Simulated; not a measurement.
# Transport Debye temperature of LaNi₂P₂ and an extrapolation of its resistivity to 200 K

LaNi₂P₂ is a layered tetragonal metal. If a two-parameter law described its phonon-limited resistivity, a few warm points would supply the temperature coefficient needed for a conductor or resistance thermometer, and also the values at cooler temperatures. Five computed points are used here to test this at 200 K, against a straight line. The first attempt at the transport Debye temperature contains an error, which is found and corrected below.

## The high-temperature law

The lowest-order variational solution of the Boltzmann equation takes the current-carrying state as a rigidly shifted Fermi surface and keeps the phonons in equilibrium. With a density of states that is constant within a few k_BT of the Fermi level, it gives

ρ = C T ∫ (dω/ω) α²F_tr(ω) [(x/2)/sinh(x/2)]², x = ħω/k_BT

Here α²F_tr is the phonon spectrum weighted by its effect on the current, and C is independent of temperature. For small x the squared bracket is 1 − x²/12 + x⁴/240 − …. Keeping two terms gives

ρ = AT[1 − μ₂/(12T²)]

where μ₂ is the mean of (ħω/k_B)² under the weight α²F_tr/ω. The Bloch-Grüneisen model sets α²F_tr ∝ ω⁴ up to a cutoff θ_R. The weight is then ω³, so μ₂ = (2/3)θ_R² and

ρ = AT[1 − θ_R²/(18T²)]

The form survives averaging over the crystal axes, because a sum of such terms has the same two powers of T. Division by T makes it linear, with T in K and ρ in µΩ cm:

Y = a + bX, Y = 10³ρ/T, X = 10⁶/T²

## Fitting the five points

The resistivities were computed with PBEsol density-functional theory for a harmonic lattice at fixed volume. The starting structure of one or more of the runs came from the Crystallography Open Database.

| quantity | symbol | value | unit | origin |
| --- | --- | --- | --- | --- |
| withheld temperature | T^* | 200 | K | setting of the series |
| resistivity at 300 K (from the table) | ρ_1 | 24.67 | µΩ cm | computed [1] |
| resistivity at 400 K (from the table) | ρ_2 | 33.96 | µΩ cm | computed [1] |

[1] Computed: unnamed code, DFT PBEsol, scalar-relativistic, plane waves, PAW.

Fitted rows; u = X less its mean, w = Y less its mean; the sums of the last two columns are S_xx and S_xy (computed: unnamed code, DFT PBEsol, scalar-relativistic, plane waves, PAW):

| T (K) | ρ (µΩ cm) | X | Y | u | w | u² | u·w |
| --- | --- | --- | --- | --- | --- | --- | --- |
| 300 | 24.67 | 11.111 | 82.23 | 5.9708 | −3.798 | 35.650 | −22.677 |
| 400 | 33.96 | 6.250 | 84.90 | 1.1098 | −1.128 | 1.232 | −1.252 |
| 500 | 43.19 | 4.000 | 86.38 | −1.1402 | 0.352 | 1.300 | −0.401 |
| 600 | 52.46 | 2.778 | 87.43 | −2.3622 | 1.402 | 5.580 | −3.312 |
| 800 | 71.36 | 1.562 | 89.20 | −3.5782 | 3.172 | 12.804 | −11.350 |
| sum |  | 25.701 | 430.14 |  |  | 56.566 | −38.992 |
| mean |  | 5.1402 | 86.028 |  |  |  |  |

Least squares gives the slope and the intercept:

b = S_xy/S_xx = −38.992/56.566 = −0.689

a = Ȳ − bX̄ = 86.028 + 0.689 × 5.1402 = 89.570

Residuals of the line, Y less (intercept + slope × X) (arithmetic):

| X | Y | line | residual |
| --- | --- | --- | --- |
| 11.111 | 82.23 | 81.915 | 0.315 |
| 6.250 | 84.90 | 85.264 | −0.364 |
| 4.000 | 86.38 | 86.814 | −0.434 |
| 2.778 | 87.43 | 87.656 | −0.226 |
| 1.562 | 89.20 | 88.494 | 0.706 |

The scatter s is the root of the sum of squared residuals divided by n − 2 = 3, which gives s = 0.57. Both end points lie above the line and the three middle ones below it, so the data are curved where the law is straight.

## The transport Debye temperature

The quadratic term of the bracket has the coefficient 1/12. Equating it to the fitted ratio −b/a gives

θ_R = √(12×10⁶ × 0.689/89.570) = 304 K

As a check, this value is put back into the Bloch-Grüneisen form. The slope should return as −aθ_R²/(18×10⁶), but it comes out as 12/18 of b, only two thirds of the fitted slope.

The factor 12 belongs to a single mode, or to the mean square μ₂ of a spectrum. The 304 K is therefore the fit's value for the root-mean-square phonon frequency, weighted by α²F_tr/ω and expressed as a temperature. The cutoff of an ω⁴ spectrum lies higher, by the factor √(3/2), and needs the factor 18:

θ_R = √(18×10⁶ × 0.689/89.570) = 372 K

This value returns the fitted slope. The line itself is unaffected, since a and b do not depend on how the slope is interpreted.

## Temperature coefficient at 293 K

ρ(293 K) = 293 × (89.570 − 0.689 × 10⁶/293²)/10³ = 23.89 µΩ cm

In dρ/dT the second term changes sign:

α(293 K) = (89.570 + 0.689 × 10⁶/293²)/(10³ × 23.89) = 4.09×10⁻³ K⁻¹

A purely proportional resistivity would give 1/T, about 3.4×10⁻³ K⁻¹.

Further computed points, not used in the fit, allow a check.

Further members of the series, neither fitted nor withheld (outside the range of the series, or beyond five rows) (computed: unnamed code, DFT PBEsol, scalar-relativistic, plane waves, PAW):

| T (K) | ρ (µΩ cm) |
| --- | --- |
| 20 | 0.02 |
| 50 | 1.14 |
| 80 | 3.56 |
| 100 | 5.41 |
| 150 | 10.29 |
| 273 | 22.13 |

Between 273 and 300 K the resistivity rises by about 0.094 µΩ cm per kelvin. Divided by 24 µΩ cm, this is about 3.9×10⁻³ K⁻¹, so the fitted coefficient is slightly high. The coldest points lie outside the law's range: the truncated form reaches zero at θ_R/√18, near 88 K, and is negative below.

## Prediction for 200 K

At the withheld temperature X = 10⁶/200² = 25.00, and the law gives

ρ(200 K) = 200 × (89.570 − 0.689 × 25.00)/10³ = 14.47 µΩ cm

The straight line through the points at 300 and 400 K gives

ρ_lin(200 K) = 33.96 + [(33.96 − 24.67)/100] × (200 − 400) = 15.38 µΩ cm

The standard error of Y predicted by the five-point fit is

σ = s√[1 + 1/n + (X − X̄)²/S_xx] = 0.57 × √(1 + 1/5 + 19.86²/56.566) = 1.6

Multiplied by 200/10³, this is about 0.32 µΩ cm in ρ.

| quantity | model | reference value | unit | model less reference |
| --- | --- | --- | --- | --- |
| ρ at 200 K, series | 14.47 | 15.17 (a) | µΩ cm | −0.70 (−4.6 %) |
| the same, straight line | 15.38 | 15.17 (a) | µΩ cm | +0.21 (+1.4 %) |
| θ_R, against the Debye temperature of the second moment of the phonon spectrum | 372 | 406 (b) | K | −34 (−8.4 %) |

(a) Full calculation of the withheld temperature, by the program, DFT PBEsol, scalar-relativistic, plane waves, PAW.

(b) Full calculation, as in [1].

## Why the straight line does better

The reference at 200 K is a full calculation at the same level, so the comparison tests the extrapolation and not the agreement with a measured sample. The law falls short by 0.70 µΩ cm, more than twice its standard error. The straight line is too high by 0.21 µΩ cm and is the better choice here.

Most of the law's miss comes from the hot points. Through the 300 and 400 K points alone, the slope is (82.23 − 84.90)/(11.111 − 6.250), about −0.55, and the same law then misses the 200 K value by only about −0.25 µΩ cm. The hotter points steepen the five-point line and pull its cold end down.

The omitted x⁴ term cannot cause that steepening. For the ω⁴ spectrum it adds θ_R⁴/(480T⁴) to the bracket, only about 0.03 % at 600 K. Thermal expansion is absent from the calculation. In the full calculation, ρ/T rises more from 300 to 800 K than the coupling-weighted phonon spectrum gives, and it does so on all three scattering meshes tried, so mesh error is not the sole cause. Part of the excess comes from the assumption of a rigidly shifted Fermi surface: the lowest-order solution, evaluated in the same calculation, gives a smaller rise than the full one. The density of states also changes by several per cent within k_BT of the Fermi level at the hottest point, which the law leaves out.

At 200 K the x⁴ term is no longer negligible. It adds about 2.5 % of AT, or 0.4 µΩ cm, part of which the fit has already absorbed. It has the right sign for the smaller miss that remains with the two-point slope, and the part not absorbed is large enough to account for much of it.

The 372 K is likewise less firm than its three figures suggest. The slope's standard error, s/√S_xx, is about 11 %, which means about 20 K in θ_R. The 406 K reference weights the same modes differently, so the difference of 34 K is not simply an error. The two-point slope would put θ_R near 330 K and widen the gap.

In a real sample, defects add a residual resistivity and lower the temperature coefficient. Thermal expansion softens the phonons and raises ρ at high temperature.

## The next calculation

The next step is to compute α²F_tr on a denser phonon mesh than the present 4×4×4, take μ₂ directly from it, and evaluate the full integral. The present phonon spectrum, weighted by the electron-phonon coupling without the transport factor, already points to a cutoff of roughly 310 K. So θ_R should come out below 372 K and, if the warm points stay as they are, the 200 K estimate above 14.47 µΩ cm. The sign of the mesh correction to the overall size of ρ cannot be told in advance.

Wall times in the study that this comes from, which may hold more runs than are used here (PBEsol, LaNi2P2, 5 atoms, cutoff 420 eV), all on 1 × NVIDIA GB200 with 16 threads of Arm Neoverse V2, shared host:

| run | k-mesh | q-mesh | dense mesh | runs | wall time |
| --- | --- | --- | --- | --- | --- |
| cell relaxation | 10×10×10 | – | – | 2 | 4.7 to 5.5 s each |
| DFPT phonons and electron-phonon coupling | 12×12×12 | 4×4×4 | 20×20×20 | 1 | 4.8 min |
